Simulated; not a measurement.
# SmAg (Pm-3m): from the cell to its phonons, part 3 of 3

Task: relax SmAg (Pm-3m), then find its harmonic phonons.

DFT PBEsol, scalar-relativistic, plane waves, PAW.

So far. Step 7 (Tight relaxation): The forces vanish by symmetry and the pressure is -0.005 GPa, within the tolerances set. The cell now holds 25.22 Å³/atom. Step 8 (Zone-centre response): Before it was imposed, the acoustic sum rule was missed by 1.3e-4 eV/Å². Small misses are needed for a sound result but don't prove that mesh and cutoff are converged. The lowest optical mode is real, 107 cm⁻¹. The relaxed cell has a = 3.695 Å (conventional setting).

In doubt: a part-filled 4f shell, where there is one, can sit in one of many states (steps 2, 3, 4, 6, 7, 8, 9), so energies may not be the lowest and differences between runs may mislead; derivatives with an open 4f shell can jump between states (steps 2, 3, 4, 6, 7, 8, 9), which bears on forces and vibrations; warnings of the run leave room for a lower electronic state (step 3), so energies may not be the lowest and differences between runs may mislead.

**9. Phonons on a q mesh (continued)**

Tetrahedra on a 20×20×20 mesh, mean over bins of 1 cm-1. Interpolated from a 4×4×4 q mesh. Phonon density of states against wavenumber; read off at these points:

| wavenumber (cm⁻¹) | phonon density of states (1/cm⁻¹/cell) |
| --- | --- |
| 0.5 | 0 |
| 3.5 | 6.0e-5 |
| 6.5 | 1.9e-4 |
| 9.5 | 8.2e-4 |
| 12.5 | 0.00152 |
| 15.5 | 0.00293 |
| 18.5 | 0.00417 |
| 21.5 | 0.0101 |
| 24.5 | 0.0206 |
| 27.5 | 0.0400 |
| 31.5 | 0.0488 |
| 34.5 | 0.0615 |
| 36.5 | 0.0781 |
| 37.5 | 0.064 |
| 40.5 | 0.0489 |
| 43.5 | 0.0449 |
| 46.5 | 0.0471 |
| 49.5 | 0.0519 |
| 52.5 | 0.0603 |
| 53.5 | 0.0772 |
| 55.5 | 0.0611 |
| 58.5 | 0.0477 |
| 61.5 | 0.0403 |
| 64.5 | 0.0747 |
| 66.5 | 0.112 |
| 67.5 | 0.0822 |
| 70.5 | 0.0663 |
| 73.5 | 0.0628 |
| 76.5 | 0.0142 |
| 79.5 | 0.0320 |
| 82.5 | 0.162 |
| 86.5 | 0.0859 |
| 89.5 | 0.0542 |
| 92.5 | 0.0650 |
| 95.5 | 0.0666 |
| 98.5 | 0.0696 |
| 101.5 | 0.0792 |
| 104.5 | 0.128 |
| 106.5 | 0.184 |
| 107.5 | 0.133 |
| 110.5 | 0.0795 |
| 113.5 | 0.00106 |

Phonopy on the run's constants, 15x15x15 mesh, Gaussian sigma 2.0 cm-1. Interpolated from a 4×4×4 q mesh. Partial phonon density of states against wavenumber; read off at these points; values in 1/cm⁻¹/cell:

| wavenumber (cm⁻¹) | Ag | Sm |
| --- | --- | --- |
| -5.00 | 0 | 8.8e-6 |
| -2.50 | 3.5e-5 | 4.5e-5 |
| 0.00 | 7.0e-5 | 1.0e-4 |
| 2.50 | 3.4e-5 | 4.9e-5 |
| 5.00 | 2.0e-5 | 3.0e-5 |
| 7.50 | 1.9e-4 | 2.6e-4 |
| 10.00 | 5.9e-4 | 8.0e-4 |
| 12.50 | 7.3e-4 | 9.8e-4 |
| 15.00 | 0.00120 | 0.00159 |
| 17.50 | 0.00217 | 0.00257 |
| 20.00 | 0.00401 | 0.00381 |
| 22.50 | 0.00862 | 0.00687 |
| 25.00 | 0.0154 | 0.0117 |
| 27.50 | 0.0203 | 0.0154 |
| 30.00 | 0.0253 | 0.0186 |
| 32.50 | 0.0330 | 0.0241 |
| 35.00 | 0.0331 | 0.0258 |
| 37.50 | 0.0342 | 0.0268 |
| 38.00 | 0.0342 | 0.0265 |
| 40.00 | 0.0313 | 0.0231 |
| 42.50 | 0.0264 | 0.0205 |
| 45.00 | 0.0250 | 0.0194 |
| 47.50 | 0.0287 | 0.0207 |
| 50.00 | 0.0305 | 0.0228 |
| 52.50 | 0.0337 | 0.0255 |
| 54.30 | 0.0363 | 0.0274 |
| 55.00 | 0.0360 | 0.0274 |
| 57.50 | 0.0285 | 0.0241 |
| 60.00 | 0.0226 | 0.0240 |
| 62.50 | 0.0270 | 0.0333 |
| 65.00 | 0.0289 | 0.0474 |
| 66.30 | 0.0290 | 0.0513 |
| 67.50 | 0.0296 | 0.0490 |
| 70.00 | 0.0320 | 0.0352 |
| 72.50 | 0.0347 | 0.0233 |
| 75.00 | 0.0312 | 0.0155 |
| 77.50 | 0.0277 | 0.0106 |
| 80.00 | 0.0460 | 0.0204 |
| 82.50 | 0.0677 | 0.0298 |
| 85.00 | 0.0600 | 0.0338 |
| 87.50 | 0.0420 | 0.0334 |
| 90.00 | 0.0319 | 0.0322 |
| 92.50 | 0.0314 | 0.0333 |
| 95.00 | 0.0288 | 0.0343 |
| 97.50 | 0.0304 | 0.0412 |
| 100.00 | 0.0298 | 0.0488 |
| 102.50 | 0.0365 | 0.0624 |
| 105.00 | 0.0504 | 0.0842 |
| 105.80 | 0.0521 | 0.0884 |
| 106.60 | 0.0512 | 0.0897 |
| 107.50 | 0.0475 | 0.0874 |
| 110.00 | 0.0297 | 0.0635 |
| 112.50 | 0.0121 | 0.0274 |
| 115.00 | 0.00251 | 0.00576 |
| 117.50 | 1.8e-4 | 4.1e-4 |
| 120.00 | 4.4e-6 | 8.9e-6 |

Second derivatives of the energy by pair, one row for each kind of neighbour of each atom listed. Each entry sums the pair over the periodic images of the supercell that the q mesh stands for, and in a polar crystal it holds the long-range dipole part too. Force constants by pair, by row:

| atom | neighbour | distance (Å) | third of the trace (eV/Å²) | along the pair's line (eV/Å²) |
| --- | --- | --- | --- | --- |
| Sm1 | itself | 0 | 3.699 | – |
| Sm1 | Ag | 3.2 | -0.3123 | -0.9814 |
| Sm1 | Sm | 3.695 | -0.2005 | -0.6893 |
| Sm1 | Sm | 5.226 | 0.0152 | 0.0082 |
| Sm1 | Ag | 6.127 | -0.0048 | -0.0126 |
| Sm1 | Sm | 6.4 | -0.0021 | -0.0088 |
| Sm1 | Sm | 7.39 | 0.0324 | 0.1389 |
| Ag2 | itself | 0 | 2.249 | – |
| Ag2 | Sm | 3.2 | -0.3123 | -0.9814 |
| Ag2 | Ag | 3.695 | 0.0727 | 0.2173 |
| Ag2 | Ag | 5.226 | 0.0013 | -0.0076 |
| Ag2 | Sm | 6.127 | -0.0048 | -0.0126 |
| Ag2 | Ag | 6.4 | -0.0077 | -0.0228 |
| Ag2 | Ag | 7.39 | -0.0013 | -0.0072 |

Harmonic thermodynamic functions per atom, from the density of states. Interpolated from a 4×4×4 q mesh. Thermodynamic functions, by row:

| T (K) | F_vib (meV/atom) | S (J/mol-atom/K) | C_V (J/mol-atom/K) |
| --- | --- | --- | --- |
| 0 | 13.79 | 0 | 0 |
| 50 | 11.39 | 12.56 | 17.12 |
| 100 | 0.99 | 26.57 | 22.5 |
| 200 | -35.89 | 42.92 | 24.29 |
| 300 | -85.85 | 52.85 | 24.65 |
| 400 | -144.5 | 59.96 | 24.78 |
| 500 | -209.6 | 65.49 | 24.84 |
| 600 | -279.9 | 70.03 | 24.87 |
| 700 | -354.5 | 73.86 | 24.89 |
| 800 | -432.8 | 77.18 | 24.9 |
| 900 | -514.4 | 80.12 | 24.91 |
| 1000 | -598.8 | 82.74 | 24.91 |

Harmonic mean-square displacement, third of the trace. Interpolated from a 4×4×4 q mesh. Mean square displacements, by row:

| T (K) | Sm1 U_eq (Å²) | Ag2 U_eq (Å²) |
| --- | --- | --- |
| 0 | 0.00174 | 0.00263 |
| 100 | 0.00513 | 0.00812 |
| 300 | 0.01469 | 0.02339 |
| 600 | 0.02924 | 0.04659 |

Symmetry leaves 10 wavevectors to solve. The lowest mode among them, the acoustic zeros apart, lies at q = (0, -0.5, -0.5) and is real, 19.9 cm⁻¹.

**10. Summary of results**

* space group after relaxation (within 0.01 Å): Pm-3m
* volume per atom: 25.2 Å³
* electronic character: no gap on this mesh
* highest optical mode at the zone centre (no LO-TO term): 107 cm⁻¹
* lowest optical zone-centre mode: 107 cm⁻¹
* lowest mode on the q mesh (acoustic modes at Γ apart): 19.9 cm⁻¹
* highest frequency on the path or at a solved wavevector: 113 cm⁻¹
* zero-point energy per atom: 13.8 meV
* heat capacity at 300 K: 24.6 J/(mol atoms K)
* vibrational entropy at 300 K: 52.8 J/(mol atoms K)
* Debye temperature (second moment): 146 K
* imaginary modes on the 4×4×4 q mesh: none
* net magnetic moment of the cell as run: 6.15 μB

In words: The structure is a minimum as far as tested: no mode is imaginary at the 10 irreducible wavevectors of the 4×4×4 mesh, and the softest away from the acoustic zeros lies at 20 cm⁻¹. The optical modes at Γ form one degenerate level at 107 cm⁻¹. The magnetic start carried on was not the lowest tried: another (antiferromagnetic, q = (0, 0, 0.5)) ended 0.9 meV/atom lower in single points. The magnetic state is the one that the run reached from its starting moments; a lower one was not ruled out. With no gap, or one that is small against the smearing, the frequencies hang on the k mesh and the smearing, most of all near Kohn anomalies. The 4f shell is treated without a U, so valence and screening may be off. Spin-orbit coupling is left out, which can matter for the heavy elements here. These are harmonic frequencies at zero temperature: anharmonic shifts, linewidths and thermal expansion are left out.

Wall times in the study that this comes from, which may hold more runs than are used here (PBEsol, spin-polarised, SmAg, cutoff 420 eV), all on 8 threads of AMD EPYC 9R45 (Zen 5), shared host:

| run | atoms | k-mesh | q-mesh | runs | wall time |
| --- | --- | --- | --- | --- | --- |
| SCF | 2 | 8×8×8 | – | 1 | 1.8 s |
| SCF | 4 | 8×8×8 | – | 1 | 5.2 s |
| SCF | 4 | 8×8×4 | – | 1 | 5.8 s |
| cell relaxation | 2 | 12×12×12 | – | 2 | 3.7 to 4.7 s each |
| DFPT phonons | 2 | 12×12×12 | – | 1 | 11 s |
| DFPT phonons | 2 | 12×12×12 | 4×4×4 | 1 | 4.1 min |

[Hosts, paths, dates, database ids (printed as entryN), source tags and the programs' standing remarks are cut or masked in the printed files.]
